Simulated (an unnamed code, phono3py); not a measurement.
# SrCl2 (Fm-3m): solver, mesh and scattering choices in phono3py

The second- and third-order constants of SrCl2 come from an earlier supercell run; what does phono3py make of them?

Experimental results on record:
- thermal conductivity 2.3 W/m/K near room temperature (given in “Predicting the lattice thermal conductivity of solids by solving the Boltzmann transport equation: AFLOW - AAPL an automated, accurate and efficient framework”, 2017, arXiv:1611.05481)

Main program and level: phono3py 4.10.0; DFT r2SCAN, scalar-relativistic, plane waves, PAW; phono3py on the unnamed code's force constants.

### 1. Set-up

Symmetry: Fm-3m, No. 225, cubic system. The conventional cell has a = 6.995 Å, b = 6.995 Å, c = 6.995 Å, α = 90.00°, β = 90.00°, γ = 90.00°. Nearest to Sr lie 8 Cl at 3.03 Å. Nearest to Cl lie 4 Sr at 3.03 Å. Farther neighbours and most contacts between anions are not listed.

### 2. Relaxation-time solution

The base run: each mode relaxes on its own with natural isotopes, and rates are split into normal and umklapp parts.

phono3py.yaml

```yaml
phono3py:
  version: "4.10.0"
  frequency_unit_conversion_factor: 15.633302
  symmetry_tolerance: 1.00000e-05

physical_unit:
  atomic_mass: "AMU"
  length: "angstrom"

space_group:
  type: "Fm-3m"
  number: 225
  Hall_symbol: "-F 4 2 3"

primitive_matrix:
- [  1.000000000000000,  0.000000000000000,  0.000000000000000 ]
- [  0.000000000000000,  1.000000000000000,  0.000000000000000 ]
- [  0.000000000000000,  0.000000000000000,  1.000000000000000 ]

supercell_matrix:
- [   2,   0,   0 ]
- [   0,   2,   0 ]
- [   0,   0,   2 ]

# [primitive_cell block left out]
unit_cell:
  lattice:
  - [     0.000000000000000,     3.497459018300000,     3.497459018300000 ] # a
  - [     3.497459018300000,     0.000000000000000,     3.497459018300000 ] # b
  - [     3.497459018300000,     3.497459018300000,     0.000000000000000 ] # c
  points:
  - symbol: Sr # 1
    coordinates: [  0.000000000000000,  0.000000000000000,  0.000000000000000 ]
    mass: 87.620000
    reduced_to: 1
  - symbol: Cl # 2
    coordinates: [  0.250000000000000,  0.250000000000000,  0.250000000000000 ]
    mass: 35.450000
    reduced_to: 2
  - symbol: Cl # 3
    coordinates: [  0.750000000000000,  0.750000000000000,  0.750000000000000 ]
    mass: 35.450000
    reduced_to: 3

# [supercell block left out]
phonon_supercell_matrix:
- [   4,   0,   0 ]
- [   0,   4,   0 ]
- [   0,   0,   4 ]

# [phonon_primitive_cell block left out]
# [phonon_supercell block left out]
nac:
  born_effective_charge:
  - # 1 (Sr)
    - [  2.459559572623427,  0.000000000000000,  0.000000000000000 ]
    - [  0.000000000000000,  2.459559572623427,  0.000000000000000 ]
    - [  0.000000000000000,  0.000000000000000,  2.459559572623427 ]
  - # 2 (Cl)
    - [ -1.229779786311714,  0.000000000000000,  0.000000000000000 ]
    - [  0.000000000000000, -1.229779786311714,  0.000000000000000 ]
    - [  0.000000000000000,  0.000000000000000, -1.229779786311714 ]
  - # 3 (Cl)
    - [ -1.229779786311714,  0.000000000000000,  0.000000000000000 ]
    - [  0.000000000000000, -1.229779786311714,  0.000000000000000 ]
    - [  0.000000000000000,  0.000000000000000, -1.229779786311714 ]
  dielectric_constant:
    - [  2.759717791830422,  0.000000000000000,  0.000000000000000 ]
    - [  0.000000000000000,  2.759717791830422,  0.000000000000000 ]
    - [  0.000000000000000,  0.000000000000000,  2.759717791830422 ]
  unit_conversion_factor: 14.399645
```

Started as:

```sh
> phono3py phono3py.yaml --mesh 15 15 15 --br --isotope --nu --ts 50 100 150 200 300 400 500 600 800
```

The log of the run:

```text
Rust backend (phonors) using rayon (4 threads).
Running in phono3py.load mode.
Spglib version 2.8.0
----------------------------- General settings -----------------------------
Run mode: conductivity-RTA
HDF5 data compression filter: gzip
Crystal structure was read from "phono3py.yaml".
Supercell (dim): [2 2 2]
Phonon supercell (dim-fc2): [4 4 4]
Primitive matrix:
  [1. 0. 0.]
  [0. 1. 0.]
  [0. 0. 1.]
Spacegroup: Fm-3m (225)
Use -v option to watch primitive cell, unit cell, and supercell structures.
NAC parameters were read from "phono3py.yaml".
fc3 was read from "fc3.hdf5".
fc2 was read from "fc2.hdf5".
----------------------------- Force constants ------------------------------
Max drift of fc3: -0.00000000 (xzx) -0.00000000 (xzx) -0.00000000 (xxz)
Max drift of fc2: -0.00000000 (zz) -0.00000000 (zz)
--------------------------- Calculation settings ---------------------------
Non-analytical term correction (NAC): True
NAC unit conversion factor:  14.39964
BZ integration: Tetrahedron-method
Temperature:  50.0  100.0  150.0  200.0  300.0 ... 800.0
Cutoff frequency: 0.01
Mesh sampling: [ 15 15 15 ]
Generating grid system ... [ 15 15 15 ]
fc3-r2q-transformation over three atoms: True
--------------------------- Phonon calculations ----------------------------
Use NAC by Gonze et al. (no real space sum in current implementation)
  PRB 50, 13035(R) (1994), PRB 55, 10355 (1997)
  G-cutoff distance: 0.94, Number of G-points: 307, Lambda: 0.16
Running harmonic phonon calculations...
-------------------- Lattice thermal conductivity (RTA) --------------------
Running heat capacity calculations...
Running velocity calculations...
Running isotope scattering calculations with tetrahedron method...
======================= Grid point 0 (1/120) =======================
q-point: ( 0.00  0.00  0.00)
Boundary mean free path (millimeter): 1000.000
Mass variance parameters: 6.10e-05 5.83e-04 5.83e-04
Number of triplets: 120
Frequency     group velocity (x, y, z)     |gv|
  -0.000   (   0.000    0.000    0.000)    0.000
  -0.000   (   0.000    0.000    0.000)    0.000
   0.000   (   0.000    0.000    0.000)    0.000
   4.180   (   0.000    0.000    0.000)    0.000
   4.180   (   0.000    0.000    0.000)    0.000
   4.180   (   0.000    0.000    0.000)    0.000
   5.490   (   0.000    0.000    0.000)    0.000
   5.490   (   0.000    0.000    0.000)    0.000
   5.490   (   0.000    0.000    0.000)    0.000
======================= Grid point 1 (2/120) =======================
q-point: ( 0.07  0.00  0.00)
Boundary mean free path (millimeter): 1000.000
Mass variance parameters: 6.10e-05 5.83e-04 5.83e-04
Number of triplets: 344
Frequency     group velocity (x, y, z)     |gv|
   0.425   ( -14.715   14.715   14.715)   25.487
   0.425   ( -14.715   14.715   14.715)   25.487
   0.676   ( -23.469   23.469   23.469)   40.649
   4.187   (  -0.486    0.486    0.486)    0.843
   4.187   (  -0.486    0.486    0.486)    0.843
   5.472   (   1.258   -1.258   -1.258)    2.179
   5.475   (   1.023   -1.023   -1.023)    1.772
[...]
[117 grid points left out]
======================= Grid point 802 (120/120) =======================
q-point: (-0.27  0.47  0.20)
Boundary mean free path (millimeter): 1000.000
Mass variance parameters: 6.10e-05 5.83e-04 5.83e-04
Number of triplets: 904
Frequency     group velocity (x, y, z)     |gv|
[...]
2.561   (   0.795    7.390   -0.000)    7.433
   2.734   ( -11.611   -7.639   -0.000)   13.898
   3.407   (  -2.477   21.484   -0.000)   21.627
   3.605   (  -0.050  -20.830    0.000)   20.830
   4.558   (   0.882   28.064   -0.000)   28.078
   4.827   (  -1.657  -25.721    0.000)   25.775
   5.911   (   2.592    2.151    0.000)    3.368
   6.127   (   0.777   -1.843    0.000)    2.000
=================== End of collection of collisions ===================
----------- Thermal conductivity (W/m-k) with tetrahedron method -----------
#  T(K)        xx         yy         zz         yz         xz         xy
   50.0      22.267     22.267     22.267     -0.000      0.000      0.000
  100.0       8.770      8.770      8.770     -0.000      0.000      0.000
  150.0       5.713      5.713      5.713     -0.000      0.000      0.000
  200.0       4.270      4.270      4.270     -0.000      0.000      0.000
  300.0       2.848      2.848      2.848     -0.000      0.000      0.000
  400.0       2.139      2.139      2.139     -0.000      0.000      0.000
  500.0       1.713      1.713      1.713     -0.000      0.000      0.000
  600.0       1.428      1.428      1.428     -0.000      0.000      0.000
  800.0       1.072      1.072      1.072     -0.000      0.000      0.000

Thermal conductivity related properties were written into
"kappa-m151515.hdf5".
Summary of calculation was written in "phono3py.yaml".
```

Run time: 11 s. Hardware: 4 threads of Arm Neoverse V1, shared host; peak memory 0.64 GiB.

This step gave:

```yaml
kappa_at_300_k: 2.848 W/m/K
kappa_xx_yy_zz_at_300_k: 2.848, 2.848, 2.848 W/m/K
normal_share_of_three_phonon_scattering_at_300_k: 0.463
```

W/m/K. Kappa, by row:

```csv
T (K),xx,yy,zz,yz,xz,xy
50,22.27,22.27,22.27,0,0,0
100,8.77,8.77,8.77,0,0,0
150,5.713,5.713,5.713,0,0,0
200,4.27,4.27,4.27,0,0,0
300,2.848,2.848,2.848,0,0,0
400,2.139,2.139,2.139,0,0,0
500,1.713,1.713,1.713,0,0,0
600,1.428,1.428,1.428,0,0,0
800,1.072,1.072,1.072,0,0,0
```

Lattice thermal conductivity, xx against temperature:

```csv
temperature (K),"lattice thermal conductivity, xx (W/m/K)"
50,22.3
100,8.77
150,5.71
200,4.27
300,2.85
400,2.14
500,1.71
600,1.43
800,1.07
```

The mean scattering rate at 300 K by frequency:

```csv
frequency (THz),normal (1/ps),umklapp (1/ps)
0.14,-,-
0.43,0.0323,0.00514
0.71,0.0632,0.02
0.99,0.117,0.0639
1.28,0.146,0.0965
1.56,0.204,0.166
1.84,0.226,0.203
2.13,0.241,0.298
2.41,0.287,0.492
2.69,0.316,0.558
2.98,0.427,0.567
3.26,0.407,0.565
3.54,0.391,0.479
3.83,0.383,0.428
4.11,0.412,0.327
4.39,0.439,0.406
4.68,0.495,0.556
4.96,0.447,0.586
5.25,0.49,0.541
5.53,0.584,0.773
5.81,0.536,1.17
6.10,0.849,1.24
6.38,1.46,1.36
6.66,2.12,1.08
```

The base value at 300 K is 2.85 W/(m K).

The lattice thermal conductivity, xx is 2.85 W/m/K at 300 K, going as T^-1.0 above 200 K.

### 3. Two programs, one set of constants

This step: DFT r2SCAN, scalar-relativistic, plane waves, PAW (unnamed code).

The unnamed code's figure includes its coherence part. Comparison, by row:

```csv
T (K),unnamed-code RTA (W/m/K),phono3py RTA (W/m/K),difference (%)
50,23.1,22.27,-3.59
100,9.16,8.77,-4.26
150,6.045,5.713,-5.49
200,4.575,4.27,-6.67
300,3.123,2.848,-8.81
400,2.398,2.139,-10.8
500,1.962,1.713,-12.69
600,1.67,1.428,-14.49
800,1.305,1.072,-17.85
```

### 4. Without isotopes, third order supercell 2×2×2, supercell 4×4×4

Leaving out the isotope term shows how much the natural mass disorder scatters.

This step: DFT r2SCAN, scalar-relativistic, plane waves, PAW; phono3py on the unnamed code's force constants (phono3py 4.10.0).

phono3py.yaml is that of step 2.

Started as:

```sh
> phono3py phono3py.yaml --mesh 15 15 15 --br --ts 50 100 150 200 300 400 500 600 800
```

The log of the run:

```text
[banner, memory and clock lines left out]
Rust backend (phonors) using rayon (4 threads).
Running in phono3py.load mode.
Spglib version 2.8.0
----------------------------- General settings -----------------------------
Run mode: conductivity-RTA
HDF5 data compression filter: gzip
Crystal structure was read from "phono3py.yaml".
Supercell (dim): [2 2 2]
Phonon supercell (dim-fc2): [4 4 4]
Primitive matrix:
  [1. 0. 0.]
  [0. 1. 0.]
  [0. 0. 1.]
Spacegroup: Fm-3m (225)
Use -v option to watch primitive cell, unit cell, and supercell structures.
NAC parameters were read from "phono3py.yaml".
fc3 was read from "fc3.hdf5".
fc2 was read from "fc2.hdf5".
----------------------------- Force constants ------------------------------
Max drift of fc3: -0.00000000 (xzx) -0.00000000 (xzx) -0.00000000 (xxz)
Max drift of fc2: -0.00000000 (zz) -0.00000000 (zz)
--------------------------- Calculation settings ---------------------------
Non-analytical term correction (NAC): True
NAC unit conversion factor:  14.39964
BZ integration: Tetrahedron-method
Temperature:  50.0  100.0  150.0  200.0  300.0 ... 800.0
Cutoff frequency: 0.01
Mesh sampling: [ 15 15 15 ]
Generating grid system ... [ 15 15 15 ]
fc3-r2q-transformation over three atoms: True
--------------------------- Phonon calculations ----------------------------
  PRB 50, 13035(R) (1994), PRB 55, 10355 (1997)
  G-cutoff distance: 0.94, Number of G-points: 307, Lambda: 0.16
Running harmonic phonon calculations...
-------------------- Lattice thermal conductivity (RTA) --------------------
Running heat capacity calculations...
Running velocity calculations...
======================= Grid point 0 (1/120) =======================
q-point: ( 0.00  0.00  0.00)
Boundary mean free path (millimeter): 1000.000
Number of triplets: 120
Frequency     group velocity (x, y, z)     |gv|
  -0.000   (   0.000    0.000    0.000)    0.000
  -0.000   (   0.000    0.000    0.000)    0.000
   0.000   (   0.000    0.000    0.000)    0.000
   4.180   (   0.000    0.000    0.000)    0.000
   4.180   (   0.000    0.000    0.000)    0.000
   4.180   (   0.000    0.000    0.000)    0.000
   5.490   (   0.000    0.000    0.000)    0.000
   5.490   (   0.000    0.000    0.000)    0.000
   5.490   (   0.000    0.000    0.000)    0.000
======================= Grid point 1 (2/120) =======================
q-point: ( 0.07  0.00  0.00)
Boundary mean free path (millimeter): 1000.000
Number of triplets: 344
Frequency     group velocity (x, y, z)     |gv|
   0.425   ( -14.715   14.715   14.715)   25.487
   0.425   ( -14.715   14.715   14.715)   25.487
   0.676   ( -23.469   23.469   23.469)   40.649
   4.187   (  -0.486    0.486    0.486)    0.843
   4.187   (  -0.486    0.486    0.486)    0.843
   5.472   (   1.258   -1.258   -1.258)    2.179
   5.475   (   1.023   -1.023   -1.023)    1.772
[...]
[117 grid points left out]
======================= Grid point 802 (120/120) =======================
q-point: (-0.27  0.47  0.20)
Boundary mean free path (millimeter): 1000.000
Number of triplets: 904
Frequency     group velocity (x, y, z)     |gv|
[...]
2.561   (   0.795    7.390   -0.000)    7.433
   2.734   ( -11.611   -7.639   -0.000)   13.898
   3.407   (  -2.477   21.484   -0.000)   21.627
   3.605   (  -0.050  -20.830    0.000)   20.830
   4.558   (   0.882   28.064   -0.000)   28.078
   4.827   (  -1.657  -25.721    0.000)   25.775
   5.911   (   2.592    2.151    0.000)    3.368
   6.127   (   0.777   -1.843    0.000)    2.000
=================== End of collection of collisions ===================
----------- Thermal conductivity (W/m-k) with tetrahedron method -----------
#  T(K)        xx         yy         zz         yz         xz         xy
   50.0      23.113     23.113     23.113     -0.000      0.000      0.000
  100.0       8.972      8.972      8.972     -0.000      0.000      0.000
  150.0       5.813      5.813      5.813     -0.000      0.000      0.000
  200.0       4.330      4.330      4.330     -0.000      0.000      0.000
  300.0       2.876      2.876      2.876     -0.000      0.000      0.000
  400.0       2.155      2.155      2.155     -0.000      0.000      0.000
  500.0       1.723      1.723      1.723     -0.000      0.000      0.000
  600.0       1.435      1.435      1.435     -0.000      0.000      0.000
  800.0       1.076      1.076      1.076     -0.000      0.000      0.000

Thermal conductivity related properties were written into
"kappa-m151515.hdf5".
Summary of calculation was written in "phono3py.yaml".
```

It took 8.5 s on 4 threads; peak memory 0.64 GiB; 28 s of CPU time.

This step gave:

```yaml
kappa_at_300_k: 2.876 W/m/K
kappa_xx_yy_zz_at_300_k: 2.876, 2.876, 2.876 W/m/K
```

W/m/K. Kappa, by row:

```csv
T (K),xx,yy,zz,yz,xz,xy
50,23.11,23.11,23.11,0,0,0
100,8.972,8.972,8.972,0,0,0
150,5.813,5.813,5.813,0,0,0
200,4.33,4.33,4.33,0,0,0
300,2.876,2.876,2.876,0,0,0
400,2.155,2.155,2.155,0,0,0
500,1.723,1.723,1.723,0,0,0
600,1.435,1.435,1.435,0,0,0
800,1.076,1.076,1.076,0,0,0
```

κ at 300 K goes from 2.85 in the base run to 2.88 W/(m K).

### 5. Another q-mesh, third order supercell 2×2×2, supercell 4×4×4

The q-mesh of the transport sums changes, with the same scattering terms.

phono3py.yaml is that of step 4.

Started as:

```sh
> phono3py phono3py.yaml --mesh 3 3 3 --br --isotope --ts 100 300 600
```

The log of the run:

```text
[banner, memory and clock lines left out]
Rust backend (phonors) using rayon (4 threads).
Running in phono3py.load mode.
Spglib version 2.8.0
----------------------------- General settings -----------------------------
Run mode: conductivity-RTA
HDF5 data compression filter: gzip
Crystal structure was read from "phono3py.yaml".
Supercell (dim): [2 2 2]
Phonon supercell (dim-fc2): [4 4 4]
Primitive matrix:
  [1. 0. 0.]
  [0. 1. 0.]
  [0. 0. 1.]
Spacegroup: Fm-3m (225)
Use -v option to watch primitive cell, unit cell, and supercell structures.
NAC parameters were read from "phono3py.yaml".
fc3 was read from "fc3.hdf5".
fc2 was read from "fc2.hdf5".
----------------------------- Force constants ------------------------------
Max drift of fc3: -0.00000000 (xzx) -0.00000000 (xzx) -0.00000000 (xxz)
Max drift of fc2: -0.00000000 (zz) -0.00000000 (zz)
--------------------------- Calculation settings ---------------------------
Non-analytical term correction (NAC): True
NAC unit conversion factor:  14.39964
BZ integration: Tetrahedron-method
Temperature:  100.0  300.0  600.0
Cutoff frequency: 0.01
Mesh sampling: [ 3 3 3 ]
Generating grid system ... [ 3 3 3 ]
fc3-r2q-transformation over three atoms: True
--------------------------- Phonon calculations ----------------------------
  PRB 50, 13035(R) (1994), PRB 55, 10355 (1997)
  G-cutoff distance: 0.94, Number of G-points: 307, Lambda: 0.16
Running harmonic phonon calculations...
-------------------- Lattice thermal conductivity (RTA) --------------------
Running heat capacity calculations...
Running velocity calculations...
Running isotope scattering calculations with tetrahedron method...
======================= Grid point 0 (1/4) =======================
q-point: ( 0.00  0.00  0.00)
Boundary mean free path (millimeter): 1000.000
Mass variance parameters: 6.10e-05 5.83e-04 5.83e-04
Number of triplets: 4
Frequency     group velocity (x, y, z)     |gv|
  -0.000   (   0.000    0.000    0.000)    0.000
  -0.000   (   0.000    0.000    0.000)    0.000
   0.000   (   0.000    0.000    0.000)    0.000
   4.180   (   0.000    0.000    0.000)    0.000
   4.180   (   0.000    0.000    0.000)    0.000
   4.180   (   0.000    0.000    0.000)    0.000
   5.490   (   0.000    0.000    0.000)    0.000
   5.490   (   0.000    0.000    0.000)    0.000
   5.490   (   0.000    0.000    0.000)    0.000
======================= Grid point 1 (2/4) =======================
q-point: ( 0.33  0.00  0.00)
Boundary mean free path (millimeter): 1000.000
Mass variance parameters: 6.10e-05 5.83e-04 5.83e-04
Number of triplets: 6
Frequency     group velocity (x, y, z)     |gv|
   1.786   (  -7.273    7.273    7.273)   12.598
   1.786   (  -7.273    7.273    7.273)   12.598
   3.081   ( -17.478   17.478   17.478)   30.274
   4.412   (  -3.834    3.834    3.834)    6.640
   4.412   (  -3.834    3.834    3.834)    6.640
   5.106   (   2.996   -2.996   -2.996)    5.189
   5.122   (   4.805   -4.805   -4.805)    8.323
[...]
======================= Grid point 4 (3/4) =======================
q-point: ( 0.33  0.33  0.00)
Boundary mean free path (millimeter): 1000.000
Mass variance parameters: 6.10e-05 5.83e-04 5.83e-04
Number of triplets: 6
Frequency     group velocity (x, y, z)     |gv|
[...]
======================= Grid point 5 (4/4) =======================
q-point: (-0.33  0.33  0.00)
Boundary mean free path (millimeter): 1000.000
Mass variance parameters: 6.10e-05 5.83e-04 5.83e-04
Number of triplets: 8
Frequency     group velocity (x, y, z)     |gv|
[...]
2.414   (   1.400   -1.400    0.000)    1.980
   3.353   (  -9.315    9.315   -0.000)   13.173
   3.726   (   3.177   -3.177    0.000)    4.493
   3.860   ( -14.000   14.000   -0.000)   19.799
   3.907   (  -8.897    8.897   -0.000)   12.583
   5.356   (   7.373   -7.373    0.000)   10.427
   5.510   (   2.673   -2.673    0.000)    3.780
   6.119   (   2.782   -2.782    0.000)    3.935
=================== End of collection of collisions ===================
----------- Thermal conductivity (W/m-k) with tetrahedron method -----------
#  T(K)        xx         yy         zz         yz         xz         xy
  100.0       2.872      2.872      2.872     -0.000      0.000      0.000
  300.0       1.018      1.018      1.018     -0.000      0.000      0.000
  600.0       0.514      0.514      0.514     -0.000      0.000      0.000

Thermal conductivity related properties were written into
"kappa-m333.hdf5".
Summary of calculation was written in "phono3py.yaml".
```

Elapsed: 1.1 s, on 4 threads; peak memory 0.64 GiB; 1.2 s of CPU time.

Numbers from this step:

```yaml
kappa_at_300_k: 1.018 W/m/K
kappa_xx_yy_zz_at_300_k: 1.018, 1.018, 1.018 W/m/K
```

W/m/K. Kappa, by row:

```csv
T (K),xx,yy,zz,yz,xz,xy
100,2.872,2.872,2.872,0,0,0
300,1.018,1.018,1.018,0,0,0
600,0.5143,0.5143,0.5143,0,0,0
```

This mesh is too coarse for the transport sums: κ at 300 K comes out at 1.02 against 2.85 W/(m K) in the base run.

(Continued in part 2 of 5.)

[Logs are printed without paths, hosts, clocks, repeated set-up lines and the standing remarks that a program may print on its own settings, such as how far it seeks lower states.]

[Hosts, paths, dates, database ids (printed as entryN), source tags and the programs' standing remarks are cut or masked in the printed files.]

[A step with changed settings may run another functional than the one named; its input shows which.]
